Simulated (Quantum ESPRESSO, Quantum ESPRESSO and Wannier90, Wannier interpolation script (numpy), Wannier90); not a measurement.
## TaRu: Hall response under strain

Aim: follow the Hall conductivities of TaRu as the cell is strained.

Main program and level: Quantum ESPRESSO and Wannier90; PBE, plane waves, spinors with spin–orbit coupling; Wannier interpolation.

## 1. The starting structure

The structure is cubic, space group Pm-3m (No. 221). Conventional cell: a = 3.187 Å, b = 3.187 Å, c = 3.187 Å, α = 90.00°, β = 90.00°, γ = 90.00°. Ta has 8 Ru at 2.76 Å nearest. Nearest to Ru lie 8 Ta at 2.76 Å. Farther neighbours are not listed.

The cell is taken from the Crystallography Open Database. 

## 2. The state with spin–orbit coupling, Quantum ESPRESSO

Without spin–orbit coupling the anomalous Hall conductivity of a collinear magnet vanishes, so the run uses two-component states. It also sets the energy scale for the windows of the Wannier step. With the coupling on, the direction of the moments lowers the symmetry and decides which components may be finite.

Starting order: parallel moments, majority spin along (0.00, 0.00, 1.00).

File scf.in:

```
&control
  calculation = 'scf', prefix = 'w', outdir = './tmp', pseudo_dir = './pseudo'
/
&system
  ibrav = 0, nat = 2, ntyp = 2
  ecutwfc = 71
  occupations = 'smearing', smearing = 'fd', degauss = 0.003675
  nbnd = 55
  noncolin = .true., lspinorb = .true.
  starting_magnetization(2) = 0.141, angle1(2) = 0.0000, angle2(2) = 0.0000
/
&electrons
  conv_thr = 1e-09, mixing_beta = 0.4, mixing_mode = 'plain', electron_maxstep = 100
/
CELL_PARAMETERS angstrom
 3.18700000 0.00000000 0.00000000
 0.00000000 3.18700000 0.00000000
 0.00000000 0.00000000 3.18700000
ATOMIC_SPECIES
 Ta 1.0 Ta.upf
 Ru 1.0 Ru.upf
ATOMIC_POSITIONS crystal
 Ta 0.50000000 0.50000000 0.50000000
 Ru 0.00000000 0.00000000 0.00000000
K_POINTS automatic
 7 7 7 0 0 0
```

Launch:

```console
> OMP_NUM_THREADS=1 mpirun -n 4 pw.x -nk 4 -in scf.in > scf.out
```

What it wrote:

```text
[excerpt: banner, timings and solver notes left out]
Program PWSCF v.7.5 starts
     bravais-lattice index     =            0
     lattice parameter (alat)  =       6.0226  a.u.
     unit-cell volume          =     218.4453 (a.u.)^3
     number of atoms/cell      =            2
     number of atomic types    =            2
     number of electrons       =        29.00
     number of Kohn-Sham states=           55
[...]
Called by *egterg:
     Called by h_psi:
                                        0.00s GPU  (     588 calls)
     General routines
     Parallel routines
=------------------------------------------------------------------------------=
   JOB DONE.
=------------------------------------------------------------------------------=
=------------------------------------------------------------------------------=
   JOB DONE.
=------------------------------------------------------------------------------=
[key lines of the parts left out:]
total magnetization       =     0.00     0.00     0.00 Bohr mag/cell
!    total energy              =    -332.66535396 Ry
the Fermi energy is    21.0687 ev
convergence has been achieved in  16 iterations
```

It took 77 s on 4 MPI ranks of Arm Neoverse V1, shared host.

Read from the output:

```yaml
fermi_energy: 21.07 eV
magnetization: 0, 0, 0 μB
absolute_magnetization: 0 μB
```

The moments are lost.

## 3. States on the Wannier mesh

This interface needs every point of a uniform mesh, without symmetry, and many empty states for the outer window.

File nscf.in:

```
&control
  calculation = 'nscf', prefix = 'w', outdir = './tmp', pseudo_dir = './pseudo', verbosity = 'low'
/
&system
  ibrav = 0, nat = 2, ntyp = 2
  ecutwfc = 71
  occupations = 'smearing', smearing = 'fd', degauss = 0.003675
  nbnd = 90
  noncolin = .true., lspinorb = .true.
  starting_magnetization(2) = 0.141, angle1(2) = 0.0000, angle2(2) = 0.0000
  nosym = .true., noinv = .true.
/
&electrons
  conv_thr = 1e-09, mixing_beta = 0.4, mixing_mode = 'plain', electron_maxstep = 100, diago_full_acc = .true.
/
CELL_PARAMETERS angstrom
 3.18700000 0.00000000 0.00000000
 0.00000000 3.18700000 0.00000000
 0.00000000 0.00000000 3.18700000
ATOMIC_SPECIES
 Ta 1.0 Ta.upf
 Ru 1.0 Ru.upf
ATOMIC_POSITIONS crystal
 Ta 0.50000000 0.50000000 0.50000000
 Ru 0.00000000 0.00000000 0.00000000
K_POINTS crystal
64
 0.0000000000 0.0000000000 0.0000000000 0.01562500
 0.0000000000 0.0000000000 0.2500000000 0.01562500
 0.0000000000 0.0000000000 0.5000000000 0.01562500
 ... (the rest of the uniform mesh)
```

Launch:

```console
> OMP_NUM_THREADS=1 mpirun -n 4 pw.x -nk 4 -in nscf.in > nscf.out
```

What it wrote:

```text
[excerpt: banner, timings and solver notes left out]
[banner, memory and clock lines left out]
     bravais-lattice index     =            0
     lattice parameter (alat)  =       6.0226  a.u.
     unit-cell volume          =     218.4453 (a.u.)^3
     number of atoms/cell      =            2
     number of atomic types    =            2
     number of electrons       =        29.00
     number of Kohn-Sham states=           90
     kinetic-energy cutoff     =      71.0000  Ry
     charge density cutoff     =     284.0000  Ry
[...]
41.5434  41.5434  47.7563  47.7563  47.9598  47.9598  47.9883  47.9883
    50.0749  50.0750  50.4200  50.4201  50.6054  50.6055  50.9593  50.9593
    54.4513  54.4513  54.4834  54.4834  59.1678  59.1678  59.2542  59.2542
    59.3543  59.3543  62.0871  62.0871  62.5372  62.5372  63.7578  63.7578
    64.0322  64.0322
     the Fermi energy is    21.0137 ev
     (compare with:    21.0687 eV, computed in scf)
     XML data file, pseudopotentials, collected wavefunctions
                                        0.00s GPU  (     637 calls)
                                        0.00s GPU  (     637 calls)
```

Elapsed: 2.1 min, on 4 MPI ranks; 8.4 min of CPU time.

## 4. Overlaps, projections and spin matrices

Overlaps between neighbouring points give spreads and the position operator; the spin matrices serve the spin current.

File pw2wan.in:

```
&inputpp
  outdir = './tmp', prefix = 'w', seedname = 'w'
  write_mmn = .true., write_amn = .true., write_spn = .true., spn_formatted = .true.
/
```

Launch:

```console
> OMP_NUM_THREADS=1 mpirun -n 4 pw2wannier90.x -in pw2wan.in > pw2wannier90.out
```

What it wrote:

```text
[excerpt: banner, timings and solver notes left out]
[banner, memory and clock lines left out]
     Reading nscf_save data
     ./tmp/w.save/
     IMPORTANT: XC functional enforced from input :
     Exchange-correlation= PBE
                           (   1   4   3   4   0   0   0)
     Any further DFT definition will be discarded
     Please, verify this is what you really want
     Reading collected, re-writing distributed wavefunctions
      Spin CASE ( non-collinear )
  Wannier mode is: standalone
  -----------------
  *** Reading nnkp
  -----------------
[...]
0.500000    0.500000    0.500000  1  1  1    1.000000
[... cut ...]
  *** Compute  A projections
  Number of local k points =       64
  AMN calculated
  ---------------
  *** Compute  M
  ---------------
  Number of local k points =       64
  MMN calculated
  ------------------
  *** Compute  Spin
  ------------------
  Number of local k points =       64
  SPIN calculated
  *** Orbital terms are not computed
  *** SHC terms are not computed
  ----------------
  *** Write bands
  ----------------
  *** Plot info is not printed
  *** Parity info is not printed
  ------------
  *** Stop pp
  ------------
     Internal routines:
     Internal routines:
```

Elapsed: 23 s, on 4 MPI ranks.

## 5. Wannier90

The subspace is chosen for smoothness across the zone with the frozen states kept; with no localisation steps the functions are the projections of the trial orbitals on that subspace.

File w.win:

```
num_wann = 36
num_bands = 74
exclude_bands = 1-16
dis_win_max = 62.74
dis_froz_max = 24.07
dis_num_iter = 40
dis_conv_tol = 1e-7
dis_mix_ratio = 0.8
num_iter = 0
conv_tol = 1e-6
conv_window = 4
num_print_cycles = 50
guiding_centres = true
spinors = true
spn_formatted = true
write_u_matrices = true
begin projections
f=0.500000,0.500000,0.500000:s;p;d
f=0.000000,0.000000,0.000000:s;p;d
end projections
begin unit_cell_cart
ang
 3.18700000 0.00000000 0.00000000
 0.00000000 3.18700000 0.00000000
 0.00000000 0.00000000 3.18700000
end unit_cell_cart
begin atoms_frac
Ta 0.50000000 0.50000000 0.50000000
Ru 0.00000000 0.00000000 0.00000000
end atoms_frac
mp_grid = 4 4 4
begin kpoints
 0.0000000000 0.0000000000 0.0000000000
 0.0000000000 0.0000000000 0.2500000000
 0.0000000000 0.0000000000 0.5000000000
 ... (the rest of the uniform mesh)
end kpoints
```

Launch:

```console
> OMP_NUM_THREADS=1 mpirun -n 4 wannier90.x w > wannier90.out
```

What it wrote:

```text
[excerpt: banners, tables of k-points and intermediate centres left out]
                                    SYSTEM
                                    ------
                              Lattice Vectors (Ang)
                    a_1     3.187000   0.000000   0.000000
                    a_2     0.000000   3.187000   0.000000
                    a_3     0.000000   0.000000   3.187000
                   Unit Cell Volume:      32.37026  (Ang^3)
                        Reciprocal-Space Vectors (Ang^-1)
                    b_1     1.971505   0.000000   0.000000
[...]
 All done: wannier90 exiting
```

Wannier90's subspace iteration was stopped at its cap, which is common practice; the check of the interpolation is the first test of the model.

This step gave:

```yaml
gauge_invariant_spread: 31.41 Å²
diagonal_spread: 7.29e-4 Å²
off_diagonal_spread: 22.09 Å²
total_spread: 53.51 Å²
```

Interpolated by postw90 (geninterp) along a path through the zone, the model misses the run's bands near the Fermi energy by 17 meV r.m.s. (113 meV at most).

## 6. Berry-phase sums

The spin Berry curvature peaks sharply where spin–orbit coupling splits states near the Fermi energy, so the sum is repeated on finer meshes, and a temperature smooths the occupation step.

A script takes Wannier90's subspace and gauge as they are, with no iterations of its own, and reads the exact spin matrices. Pairs of states closer than 0.02 eV are damped in the spin and orbital sums (the key broadening serves the optics alone). Meshes are rounded to multiples of the Wannier mesh, and the results are averaged over the point group, which imposes its zeros and equalities. Vectors are given as (σ_yz, σ_zx, σ_xy). The axis is that of the majority spin, which the programs print as a positive magnetization (up less down electrons); the magnetic moment of electrons points against their spin, so papers that count along it give the other sign.

File berry.in:

```
seed = w
model = wannier90
reduce_mesh = true
fermi_energy = 21.06867
temperature = 200
threads = 4
electrons = 13
meshes = 24 24 24  52 52 52  80 80 80
outer_window = 12.1 62.74
frozen_window = 12.1 24.07
broadening = 0.2
```

Launch:

```console
> python berry.py berry.in
```

What it wrote:

```text
Wannier interpolation of Berry-phase quantities

 bands 74, functions 36, k-points 64 (4 4 4), neighbours 6
 states in the outer window: 66 to 72; frozen: 16 to 22
 subspace: Omega_I = 31.4144 A^2 [...]; least singular value of the projections 5.34e-02; [...]; share on the trial orbitals 0.9747
 total spread 53.5100 A^2
   n      centre (A)                     spread (A^2)
   1    1.5935    1.5935    1.5935     2.1871
   2    1.5935    1.5935    1.5935     2.1871
   3    1.5935    1.5935    1.5935     2.2716
   4    1.5935    1.5935    1.5935     2.2716
   5    1.5935    1.5935    1.5935     2.2716
   6    1.5935    1.5935    1.5935     2.2716
[...]
sums are averaged over 96 operations of the point group (48 with time reversal)
 Fermi level of the model for 13 electrons at 200 K: 21.0868 eV (+18 meV from the typed one)
 model ready after 4 s

 anomalous Hall conductivity at the Fermi level (S/cm)
   mesh            T = 0: yz          zx          xy    |  T: yz          zx          xy       seconds   points summed
   24   24   24          0.0         0.0         0.0  |         0.0         0.0         0.0      10.3     13824
   52   52   52          0.0         0.0         0.0  |         0.0         0.0         0.0       4.1      5376
   80   80   80          0.0         0.0         0.0  |         0.0         0.0         0.0      13.9     18304
 mesh 24 24 24: spin Hall z:xy x:yz y:zx     631.1     631.1     631.1; orbital    2238.2    2238.2    2238.2; Nernst   0.000   0.000   0.000
 mesh 52 52 52: spin Hall z:xy x:yz y:zx     645.1     645.1     645.1; orbital    2248.1    2248.1    2248.1; Nernst   0.000   0.000   0.000
 mesh 80 80 80: spin Hall z:xy x:yz y:zx     624.2     624.2     624.2; orbital    2294.2    2294.2    2294.2; Nernst   0.000   0.000   0.000
 largest part removed by the averaging on the shifted mesh 24 24 24 (noise of model and mesh): ahc 0, shc 44, ohc 755

 at the Fermi level, T = 200 K: states below 12.999, density of states 3.625 /eV a cell
[...]
plasma energies xx yy zz (eV):    5.915    5.915    5.915
[...]
spin Hall conductivity ((hbar/e) S/cm); rows current, columns field
   x         0.0        0.0        0.0
             0.0        0.0      624.2
             0.0     -624.2        0.0
   y         0.0        0.0     -624.2
             0.0        0.0        0.0
           624.2        0.0        0.0
   z         0.0      624.2        0.0
          -624.2        0.0        0.0
             0.0        0.0        0.0
 orbital (atom-centred) Hall conductivity ((hbar/e) S/cm); rows current, columns field
   x         0.0        0.0        0.0
             0.0        0.0     2294.2
             0.0    -2294.2        0.0
   y         0.0        0.0    -2294.2
             0.0        0.0        0.0
          2294.2        0.0        0.0
   z         0.0     2294.2        0.0
         -2294.2        0.0        0.0
             0.0        0.0        0.0
[...]
done after 32 s
```

The job ended after 33 s (4 threads; peak memory 0.35 GiB; 2 min of CPU time).

The model follows the run's bands within 1.5 eV of the Fermi energy to 17 meV r.m.s. and 113 meV at worst, inside the 50 and 400 meV that were set as limits.

On the meshes from coarse to fine the spin Hall component z:xy at 200 K reads 631, 645 and 624 (hbar/e) S/cm. The last step changes it by about 3 %.

T = 200 K, mesh [80, 80, 80]. Spin Hall conductivity, z:xy = x:yz = y:zx against shift of the Fermi energy, zero at the neutral filling:

| shift of the Fermi energy (eV) | spin Hall conductivity, z:xy = x:yz = y:zx ((hbar/e) S/cm) |
| --- | --- |
| -1.50 | 67.2 |
| -1.35 | 57.6 |
| -1.20 | 62 |
| -1.05 | 68.7 |
| -0.95 | 73.4 |
| -0.80 | 81.7 |
| -0.65 | 91.7 |
| -0.50 | 109 |
| -0.35 | 159 |
| -0.20 | 376 |
| -0.05 | 785 |
| 0.00 | 624 |
| 0.05 | 507 |
| 0.20 | 534 |
| 0.35 | 256 |
| 0.50 | -332 |
| 0.65 | -477 |
| 0.80 | 47.8 |
| 0.95 | 271 |
| 1.05 | 328 |
| 1.20 | -75.1 |
| 1.35 | -288 |
| 1.50 | -526 |

## 7. SCF on spinors, Quantum ESPRESSO

The cell is changed (axial strain +0.020, counted from the unstrained cell), and the chain is run anew.

Starting order: parallel moments, majority spin along (0.00, 0.00, 1.00).

The cell differs from the one that the last finished run ended in (a 3.187 → 3.156 Å, b 3.187 → 3.156 Å, c 3.187 → 3.251 Å).

scf.in, as its differences from that of step 2:

```diff
@@ -15,5 +15,5 @@
 CELL_PARAMETERS angstrom
- 3.18700000 0.00000000 0.00000000
- 0.00000000 3.18700000 0.00000000
- 0.00000000 0.00000000 3.18700000
+ 3.15560022 0.00000000 0.00000000
+ 0.00000000 3.15560022 0.00000000
+ 0.00000000 0.00000000 3.25074000
 ATOMIC_SPECIES
```

Launch:

```console
> OMP_NUM_THREADS=1 mpirun -n 4 pw.x -nk 4 -in scf.in > scf.out
```

What it wrote:

```text
[excerpt: banner, timings and solver notes left out]
[banner, memory and clock lines left out]
     bravais-lattice index     =            0
     lattice parameter (alat)  =       5.9632  a.u.
     unit-cell volume          =     218.4453 (a.u.)^3
     number of atoms/cell      =            2
     number of atomic types    =            2
     number of electrons       =        29.00
[...]
xc contribution           =     -63.80996234 Ry
     ewald contribution        =    -255.61044078 Ry
     total magnetization       =     0.00    -0.00     0.00 Bohr mag/cell
     absolute magnetization    =     0.00 Bohr mag/cell
     convergence has been achieved in  15 iterations
     XML data file, charge density, pseudopotentials, collected wavefunctions
                                        0.00s GPU  (     555 calls)
                                        0.00s GPU  (     555 calls)
[key lines of the parts left out:]
!    total energy              =    -332.66586957 Ry
the Fermi energy is    21.0440 ev
```

Wall time 61 s (4 MPI ranks).

Read from the output:

| Item | Value |
| --- | --- |
| Fermi energy | 21.04 eV |
| magnetization | 0, 0, 0 μB |
| absolute magnetization | 0 μB |

The moments are lost.

## 8. Wannier90

Wannier90 is run for this member, with no localisation steps.

w.win, as its differences from that of step 5:

```diff
@@ -3,4 +3,4 @@
 exclude_bands = 1-16
-dis_win_max = 62.74
-dis_froz_max = 24.07
+dis_win_max = 62.65
+dis_froz_max = 24.04
 dis_num_iter = 40
@@ -22,5 +22,5 @@
 ang
- 3.18700000 0.00000000 0.00000000
- 0.00000000 3.18700000 0.00000000
- 0.00000000 0.00000000 3.18700000
+ 3.15560022 0.00000000 0.00000000
+ 0.00000000 3.15560022 0.00000000
+ 0.00000000 0.00000000 3.25074000
 end unit_cell_cart
```

Launch:

```console
> OMP_NUM_THREADS=1 mpirun -n 4 wannier90.x w > wannier90.out
```

What it wrote:

```text
[excerpt: banners, tables of k-points and intermediate centres left out]
                                    SYSTEM
                                    ------
                              Lattice Vectors (Ang)
                    a_1     3.155600   0.000000   0.000000
                    a_2     0.000000   3.155600   0.000000
                    a_3     0.000000   0.000000   3.250740
                   Unit Cell Volume:      32.37026  (Ang^3)
                        Reciprocal-Space Vectors (Ang^-1)
                    b_1     1.991122   0.000000   0.000000
[...]
 All done: wannier90 exiting
```

Wannier90's subspace iteration was stopped at its cap, which is common practice; the check of the interpolation is the first test of the model.

Numbers from this step:

| Quantity | Value |
| --- | --- |
| gauge-invariant spread | 31.47 Å² |
| diagonal spread | 7.80e-4 Å² |
| off-diagonal spread | 22.14 Å² |
| total spread | 53.60 Å² |

Interpolated by postw90 (geninterp) along a path through the zone, the model misses the run's bands near the Fermi energy by 18 meV r.m.s. (138 meV at most).

(Continued in part 2 of 2.)

[Logs and program files are shortened in this print: banners, set-up blocks, solver, clock and traceback lines can be left out without a mark of their own.]

[Logs are printed without paths, hosts, clocks, repeated set-up lines and the standing remarks that a program may print on its own settings, such as how far it seeks lower states.]

[Hosts, paths, dates, database ids (printed as entryN), source tags and the programs' standing remarks are cut or masked in the printed files.]

[Where a cell is said to come from a database of computed structures, the database is the Materials Project.]

[Lattice constants of own cells that a recipe calls measured were typed without a cited source.]
